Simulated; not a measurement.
# The (100) face of NaBi (slab Na2Bi3): surface electronic structure

Aim: the bands that angle-resolved photoemission would see on the (100) face of NaBi (slab Na2Bi3), and the vacuum level.

Main program and level: unnamed code; DFT, PBEsol, plane-wave PAW, default files, scalar-relativistic, in the first sound run; inputs show where later runs differ.

Report form: the programs' logs are mostly left out.

### Step 1. Starting point

The cell holds 5 atoms: 3 Bi and 2 Na. Cell: a = 3.405 Å, b = 4.867 Å, c = 19.810 Å, α = 90.0°, β = 90.0°, γ = 90.0°. It derives from NaBi. How the cell was made: not stoichiometric; both faces alike. Regions: L1, 1 atom (1 Bi); L2, 1 atom (1 Na); L3, 1 atom (1 Bi); rest, 2 atoms (1 Na and 1 Bi). Vacuum lies along c.

### Step 2. Relaxing the atoms

The cut or typed positions aren't at rest, and spectra shift with geometry, so the relaxation comes first. 1 atoms are held to stand for the bulk.

Contents of input.yaml:

```yaml
crystal:
  lattice:
    - [3.40520362, 0.0, 0.0]
    - [0.0, 4.86713862, 0.0]
    - [0.0, 0.0, 19.81040724]
  atoms:
    - { symbol: Bi, position: [1.0, 1.0, 0.671889632] }
    - { symbol: Na, position: [0.5, 0.5, 0.585944816] }
    - { symbol: Bi, position: [1.0, 1.0, 0.5] }
    - { symbol: Na, position: [0.5, 0.5, 0.414055184] }
    - { symbol: Bi, position: [1.0, 1.0, 0.328110368] }
kpoints:
  mp_grid: { grid: [10, 6, 1] }
scf:
  occupations: { method: fermi_dirac, width: 0.05 }
  n_extra_bands: 8
hamiltonian:
  xc: pbesol
  pseudopotentials: { kind: paw }
output:
  forces: true
  write_potential: true
  volumetric_format: []
relax:
  f_tol: 0.03
  max_steps: 45
  constraints: [{ sites: [2] }]
```

Run with:

```bash
> dft run input.yaml --threads 4 --pin off --max-ram 8192MiB --backend cpu --events-out ev --progress --plain --runs-dir out
```

Elapsed: 13 s, on 4 threads of Intel Xeon at 2.60GHz (Ice Lake), shared host; peak memory 0.84 GiB.

Step by step:

| step | energy less that of the first step (eV) | largest force component (eV/Å) |
| --- | --- | --- |
| 1 | 0.0000 | 0.4363 |
| 2 | -0.0983 | 0.1485 |
| 3 | -0.1128 | 0.0462 |
| 4 | -0.1148 | 0.0033 |

Forces are held to the 8 operations that the run works with; a distortion that breaks them can't arise in this run.

The atoms that moved most (Å):

| atom | dx | dy | dz | length |
| --- | --- | --- | --- | --- |
| Bi5 | 0.000 | 0.000 | 0.200 | 0.200 |
| Bi1 | 0.000 | 0.000 | -0.200 | 0.200 |
| Na4 | 0.000 | 0.000 | -0.094 | 0.094 |
| Na2 | 0.000 | 0.000 | 0.094 | 0.094 |

The relaxed structure:

```xyz
5
Lattice="3.4052 0.0000 0.0000 0.0000 4.8671 0.0000 0.0000 0.0000 19.8104" Properties=species:S:1:pos:R:3
Bi    3.4052    4.8671   13.1108
Na    1.7026    2.4336   11.7021
Bi    3.4052    4.8671    9.9052
Na    1.7026    2.4336    8.1083
Bi    3.4052    4.8671    6.6996
```

Numbers from this step:

```yaml
free_energy: -39677.8363 eV
energy_at_zero_smearing: -39677.8231 eV
smearing_term_ts: 0.02635 eV
fermi_energy: 1.082 eV
symmetry_operations: 8
work_function_upper_face: 4.469 eV
work_function_lower_face: 4.469 eV
```

The relaxation ends 23 meV an atom lower, with a largest force component of 0.0033 eV/Å on the free atoms.

### Step 3. Layer-resolved bands, DOS and potential

The main run: bands along the zone's path, each state's share in the top and middle regions, the DOS and the planar potential.

Contents of input.yaml:

```yaml
crystal:
  lattice:
    - [3.40520362, 0.0, 0.0]
    - [0.0, 4.86713862, 0.0]
    - [0.0, 0.0, 19.81040724]
  atoms:
    - { symbol: Bi, position: [1.0, 1.0, 0.661814403] }
    - { symbol: Na, position: [0.5, 0.5, 0.5907030723] }
    - { symbol: Bi, position: [1.0, 1.0, 0.5] }
    - { symbol: Na, position: [0.5, 0.5, 0.4092969277] }
    - { symbol: Bi, position: [1.0, 1.0, 0.338185597] }
kpoints:
  mp_grid: { grid: [12, 8, 1] }
scf:
  occupations: { method: fermi_dirac, width: 0.05 }
  n_extra_bands: 10
hamiltonian:
  xc: pbesol
  pseudopotentials: { kind: paw }
output:
  forces: true
  write_potential: true
  volumetric_format: []
  efg: { contact_densities: true }
  dos:
    projected: true
    de: 0.05
    e_range: [-30, 12]
    method: { smearing: { sigma: 0.15, scheme: gaussian } }
  eigenstates:
    kpoints:
      - [0.5, 0.0, 0.0]
      - [0.46428571, 0.0, 0.0]
      - [0.42857143, 0.0, 0.0]
      - [0.39285714, 0.0, 0.0]
      - [0.35714286, 0.0, 0.0]
      - [0.32142857, 0.0, 0.0]
      # [... 40 more points ...]
      - [0.5, 0.1, 0.0]
      - [0.5, 0.05, 0.0]
    e_range: [-8.0, 4.0]
    unfold:
      supercell_matrix: [[1, 0, 0], [0, 1, 0], [0, 0, 1]]
      layers:
        axis: 3
        edges: [0.136271, 0.431972, 0.432072, 0.567927, 0.568027, 0.863728]
```

Wall time 13 s (4 threads); peak memory 0.99 GiB; 47 s of CPU time.

Numbers from this step:

```
free energy                                    : -39677.8624 eV
energy at zero smearing                        : -39677.8509 eV
smearing term TS                               : 0.02295 eV
Fermi energy                                   : 1.094 eV
zero of energy                                 : Fermi level
share of occupied states in no projected shell : 0.0029 of the occupied states in the window
DOS at the Fermi level                         : 2.679 states/eV/cell
work function, upper face                      : 4.489 eV
work function, lower face                      : 4.489 eV
```

A(k,E), total over k along the path and E. Zero: Fermi level.

Ten even steps from '_' (0.01 eV⁻¹) to '@' (3.30 eV⁻¹), each cell a mean:
```
..::++==::--**++****++++==++**##****--==--::......__::::__..
____::++++--++**==--::::....::--****--..__::::__..--::______
--::....==####++----**====------==++::______--====::____..--
----==....==**====++--..________..::==______..........::==--
##++--====++--====::______________--::..__::======++##****##
--++##==**##++::....______________..====----::::--==--++==--
==----##@@##========::____________..++%%----==--::::==::::==
..::==**##%%##++======--::------========##----====--..----..
____::****====++**####**++::::....::==##++**--::::::==::____
--::==------====--::::--::==========::++####**##%%%%++------
==####==::__....::--::::==::::::..::====##@@%%##**++========
----==**--..________::::..============++##++==------------==
==----..::----........==++====++========::--::----==========
..::::______..----------==++==--====::____..==--::::........
==::______________________..::::..__________..::::----======
__________________________________________________________..
____________________________________________________________
____________________________________________________________
____________________________________________________________
____________________________________________________________
____________________________________________________________
____________________________________________________________
```
Columns: k along the path (Å⁻¹) from 0 to 3.14; rows upwards: E (eV) from -7.7 to 3.18.

A(k,E), top over k along the path and E. Zero: Fermi level.

Ten even steps from '_' (0.00 eV⁻¹) to '@' (1.40 eV⁻¹), each cell a mean:
```
__..----..--++++======::::======**++::--....__....__....____
____..----::++++==::....__..::::==++--____..______....______
::..__..::++**==::::==------::::--==..______........____..::
::----....--++------::____________::--________....__..::--::
##++::----++::::::..______________..::..__::======++******%%
--++%%++++**--....________________..==--==--::::--==--++++--
::::::##@@**--------..____________..==%%--------::::==::..::
__..::==##%%##**++====--------======--==**::--======......__
____..====----++**##%%**++::::......--++++**--::....::..____
::::----::..::::::..::==::----------::==##**++++++++--::::::
--++**::..______......::==::......::====++##**++====--------
------==::__________......====++++==--------==--------------
==--..__..::::..__....::------==----::::....::----==========
......______..::::::::::::--::::::::..______::..............
::..________________________....______________........::::::
____________________________________________________________
____________________________________________________________
____________________________________________________________
____________________________________________________________
____________________________________________________________
____________________________________________________________
____________________________________________________________
```
Columns: k along the path (Å⁻¹) from 0 to 3.14; rows upwards: E (eV) from -7.7 to 3.18.

A(k,E), middle over k along the path and E. Zero: Fermi level.

Ten even steps from '_' (0.00 eV⁻¹) to '@' (1.23 eV⁻¹), each cell a mean:
```
..--##--....::--******%%++****##==++::----==______..==--__..
____::**==::==++::..::--....::--**==--____==--....++==______
::..__::**##**++::::##----------++--..______++####--____..::
::----....++**====**==..________....::________....____::--::
......------==****==______________--....____........----....
........====**::....______________..::::..__..::::--::......
**++::::::==--------..______________::::::::--::::..____--++
..::++**--==........--::____________==::++::________..====..
____..++##++..........::::..______..--**::::......::++--____
::::--..++==**++++--____..--------::..--::==##%%@@@@**------
==**====::__..::--++--______....____..--##%%@@##**======----
::..::##--..________==--..........::--++@@++........::::::--
____==..::----........****==========++**--++....____________
..----______..----------++##++++****==____..**====--::......
**==______________________..--==::..________..--==++********
..____________________________________________________......
____________________________________________________________
____________________________________________________________
____________________________________________________________
____________________________________________________________
____________________________________________________________
____________________________________________________________
```
Columns: k along the path (Å⁻¹) from 0 to 3.14; rows upwards: E (eV) from -7.7 to 3.18.

Peaks of A(k,E) at the labelled points: for each region the eleven nearest the zero at most, each over 6 % of that point's highest, and the highest may be left out; weight and spread sum the levels within three half widths or 0.3 eV, so near peaks share levels. Peaks of the spectral function, the first 40 of 89 rows:

| point | weight on | E (eV) | A (1/eV) | weight near the peak | rms spread of levels (eV) |
| --- | --- | --- | --- | --- | --- |
| X | total | -4.06 | 2.201 | 1 | 0 |
| X | total | -3.06 | 2.296 | 1 | 0 |
| X | total | -2.32 | 2.381 | 1 | 0 |
| X | total | -1.74 | 2.33 | 1 | 0 |
| X | total | -0.06 | 2.292 | 1 | 0 |
| X | total | 0.86 | 3.488 | 2 | 0.078 |
| X | total | 1.78 | 2.298 | 1 | 0 |
| X | top | -4.06 | 0.46 | 0.201 | 0 |
| X | top | -3.06 | 1.089 | 0.489 | 0 |
| X | top | -2.32 | 0.811 | 0.337 | 0 |
| X | top | -1.74 | 0.747 | 0.318 | 0 |
| X | top | -0.06 | 0.536 | 0.218 | 0 |
| X | top | 0.86 | 1.642 | 0.958 | 0.078 |
| X | top | 1.78 | 0.751 | 0.32 | 0 |
| X | middle | -4.06 | 1.281 | 0.598 | 0 |
| X | middle | -2.32 | 0.759 | 0.326 | 0 |
| X | middle | -1.74 | 0.833 | 0.363 | 0 |
| X | middle | -0.06 | 1.22 | 0.563 | 0 |
| X | middle | 0.78 | 0.221 | 0.084 | 0.069 |
| X | middle | 1.78 | 0.796 | 0.36 | 0 |
| Γ | total | -3.4 | 2.163 | 1 | 0 |
| Γ | total | -1.72 | 2.301 | 1 | 0 |
| Γ | total | -0.96 | 2.787 | 2 | 0.138 |
| Γ | total | -0.72 | 2.796 | 2 | 0.138 |
| Γ | total | 0.02 | 2.347 | 1 | 0 |
| Γ | total | 1.1 | 2.362 | 1 | 0 |
| Γ | total | 1.7 | 2.372 | 1 | 0 |
| Γ | total | 2.66 | 2.47 | 1 | 0 |
| Γ | total | 3.12 | 2.643 | 2 | 0.195 |
| Γ | top | -3.4 | 0.693 | 0.32 | 0 |
| Γ | top | -1.72 | 0.505 | 0.202 | 0 |
| Γ | top | -0.96 | 1.275 | 0.953 | 0.138 |
| Γ | top | -0.72 | 1.321 | 0.953 | 0.138 |
| Γ | top | 0.02 | 0.805 | 0.338 | 0 |
| Γ | top | 1.1 | 0.509 | 0.198 | 0 |
| Γ | top | 1.7 | 0.844 | 0.364 | 0 |
| Γ | top | 2.66 | 0.999 | 0.428 | 0 |
| Γ | top | 3.12 | 0.635 | 0.565 | 0.188 |
| Γ | middle | -3.4 | 0.775 | 0.358 | 0 |
| Γ | middle | -1.72 | 1.29 | 0.596 | 0 |

The DOS has structure finer than the step of the table below, so its rows give means over 1 eV, whole bins alone (the curve runs from -25.9 to 5.38 eV). Peaks (eV: height): total -23.9: 43.0, -22.3: 71.9; Bi 6p -1.7: 4.16, -0.7: 3.77, -0.2: 3.26, 0.5: 2.97; Bi 6s -11.6: 1.45, -10.8: 2.45, -10.2: 2.65, -9.5: 2.39; Na 3s -2.3: 0.264, 2.6: 0.559, 3.9: 1.12, 4.8: 0.637; Na 3p* 4.8: 3.80.

* holds the states left over by the projection beside any projected weight of its own. DOS against E, zero at the Fermi level; means over each step; values in states/eV/cell:

| E (eV) | total | Bi 6p | Bi 6s | Na 3s | Na 3p* | Bi 5d | Na 2p |
| --- | --- | --- | --- | --- | --- | --- | --- |
| -25 | 0 | 0 | 0 | 0 | 0 | 0 | 0 |
| -24 | 12.0 | 0.0154 | 0.00137 | 0.00292 | 0 | 0.0105 | 12.0 |
| -23 | 5.61 | 0.00258 | 0.00119 | 6.4e-4 | 0 | 5.60 | 0.00357 |
| -22 | 24.4 | 0.00713 | 0.00235 | 0.00206 | 0.00385 | 24.4 | 0.00494 |
| -21 | 0 | 0 | 0 | 0 | 0 | 0 | 0 |
| -20 | 0 | 0 | 0 | 0 | 0 | 0 | 0 |
| -19 | 0 | 0 | 0 | 0 | 0 | 0 | 0 |
| -18 | 0 | 0 | 0 | 0 | 0 | 0 | 0 |
| -17 | 0 | 0 | 0 | 0 | 0 | 0 | 0 |
| -16 | 0 | 0 | 0 | 0 | 0 | 0 | 0 |
| -15 | 0 | 0 | 0 | 0 | 0 | 0 | 0 |
| -14 | 0 | 0 | 0 | 0 | 0 | 0 | 0 |
| -13 | 0 | 0 | 0 | 0 | 0 | 0 | 0 |
| -12 | 0.634 | 0.0271 | 0.516 | 0.0890 | 0.00109 | 4.7e-4 | 0 |
| -11 | 1.75 | 0.127 | 1.50 | 0.122 | 0.00282 | 0.00112 | 0 |
| -10 | 2.45 | 0.155 | 2.26 | 0.0297 | 0.00384 | 0.00190 | 0 |
| -9 | 1.15 | 0.0539 | 1.09 | 7.0e-4 | 0.00137 | 3.7e-4 | 0 |
| -8 | 0.0164 | 2.5e-4 | 0.0161 | 0 | 1.7e-5 | 0 | 0 |
| -7 | 0 | 0 | 0 | 0 | 0 | 0 | 0 |
| -6 | 0 | 0 | 0 | 0 | 0 | 0 | 0 |
| -5 | 0 | 7.1e-6 | 0 | 0 | 0 | 0 | 0 |
| -4 | 0.529 | 0.458 | 0.00745 | 0.0601 | 0.00384 | 2.5e-4 | 0 |
| -3 | 2.40 | 2.11 | 0.0831 | 0.179 | 0.0245 | 0.00160 | 0 |
| -2 | 3.26 | 2.94 | 0.0764 | 0.202 | 0.0422 | 0.00190 | 0 |
| -1 | 3.23 | 2.98 | 0.0910 | 0.0902 | 0.0685 | 0.00195 | 0 |
| 0 | 2.93 | 2.74 | 0.0805 | 0.0291 | 0.0757 | 0.00185 | 0 |
| 1 | 1.71 | 1.54 | 0.0660 | 0.0528 | 0.0487 | 0.00109 | 0 |
| 2 | 2.09 | 1.54 | 0.0816 | 0.307 | 0.158 | 0.00119 | 0 |
| 3 | 2.45 | 1.30 | 0.0471 | 0.615 | 0.482 | 0.00111 | 0 |
| 4 | 3.72 | 1.08 | 0.0354 | 0.822 | 1.78 | 9.2e-4 | 0 |

Sums over each group's atoms; a table of it gives point samples, which can step over narrow peaks. Table of DOS of the group by E, zero at the Fermi level; 7 of 13 lines; values in states/eV:

| E (eV) | layer 1: Bi 6p | other layers: Bi 6p | layer 3: Bi 6p | layer 3: Bi 6s | layer 1: Bi 6s | other layers: Bi 6s | layer 2: Na 3s |
| --- | --- | --- | --- | --- | --- | --- | --- |
| -24 | 0.0104 | 0.0104 | 0.0128 | 8.1e-4 | 0.00110 | 0.00110 | 0.00321 |
| -22 | 9.3e-4 | 9.3e-4 | 0.00124 | 6.0e-4 | 2.8e-4 | 2.8e-4 | 4.4e-4 |
| -20 | 0 | 0 | 0 | 0 | 0 | 0 | 0 |
| -18 | 0 | 0 | 0 | 0 | 0 | 0 | 0 |
| -16 | 0 | 0 | 0 | 0 | 0 | 0 | 0 |
| -14 | 0 | 0 | 0 | 0 | 0 | 0 | 0 |
| -12 | 0.00483 | 0.00483 | 0.00138 | 0.174 | 0.0508 | 0.0508 | 0.0319 |
| -10 | 0.0487 | 0.0487 | 0.0529 | 0.626 | 0.887 | 0.887 | 0.0111 |
| -8 | 0 | 0 | 0 | 0 | 0 | 0 | 0 |
| -6 | 0 | 0 | 0 | 0 | 0 | 0 | 0 |
| -4 | 0.0566 | 0.0566 | 0.235 | 9.2e-4 | 2.5e-4 | 2.5e-4 | 0.0158 |
| -2 | 0.792 | 0.792 | 1.12 | 0.0107 | 0.0261 | 0.0261 | 0.0876 |
| 0 | 1.11 | 1.11 | 0.362 | 0.0353 | 0.0145 | 0.0145 | 0.0115 |
| 2 | 0.444 | 0.444 | 0.700 | 0.0244 | 0.0308 | 0.0308 | 0.150 |
| 4 | 0.470 | 0.470 | 0.456 | 0.0103 | 0.0139 | 0.0139 | 0.470 |

Simulated valence spectra by photon energy, shown to 13 eV, since a deeper line would dwarf them at some energies; the 100 % can be that line's tail at the edge; this run's widths, added to any smearing of the DOS itself: Gaussian 0.35 eV, Lorentzian 0.05 eV plus 0.08 an eV of depth. Table of intensity by binding energy, zero at the Fermi level; values in % of the maximum within 13 eV:

| binding energy (eV) | 21.2 eV | 100 eV | 1486.7 eV | 8047.8 eV | 9251.7 eV |
| --- | --- | --- | --- | --- | --- |
| -1 | 1.43 | 14.6 | 6.53 | 3.59 | 3.39 |
| 0 | 47.1 | 54.6 | 49.4 | 47.8 | 47.7 |
| 1 | 91.3 | 92.2 | 92.6 | 92.2 | 92.2 |
| 2 | 80.4 | 84.3 | 83.5 | 82.0 | 81.9 |
| 3 | 56.8 | 66.8 | 63.0 | 60.5 | 60.3 |
| 4 | 13.8 | 32.8 | 22.1 | 17.7 | 17.4 |
| 5 | 2.00 | 25.8 | 11.9 | 6.67 | 6.35 |
| 6 | 1.19 | 28.2 | 12.8 | 6.99 | 6.65 |
| 7 | 1.30 | 32.3 | 15.5 | 9.22 | 8.90 |
| 8 | 2.82 | 39.7 | 23.7 | 17.7 | 17.7 |
| 9 | 10.9 | 60.9 | 57.4 | 56.3 | 57.6 |
| 10 | 18.5 | 82.9 | 89.3 | 92.0 | 94.5 |
| 11 | 11.7 | 82.0 | 75.0 | 72.1 | 73.6 |
| 12 | - | 75.6 | 47.7 | 36.5 | 36.5 |

(Part 1 of 2 ends here.)

[Logs are printed without paths, hosts, clocks, repeated set-up lines and the standing remarks that a program may print on its own settings, such as how far it seeks lower states.]

[Hosts, paths, dates, database ids (printed as entryN), source tags and the programs' standing remarks are cut or masked in the printed files.]

[Maps of the electrostatic potential energy from the program leave out the sawtooth potential of an applied field or a dipole correction, so their vacuum need not be flat; work functions include it.]
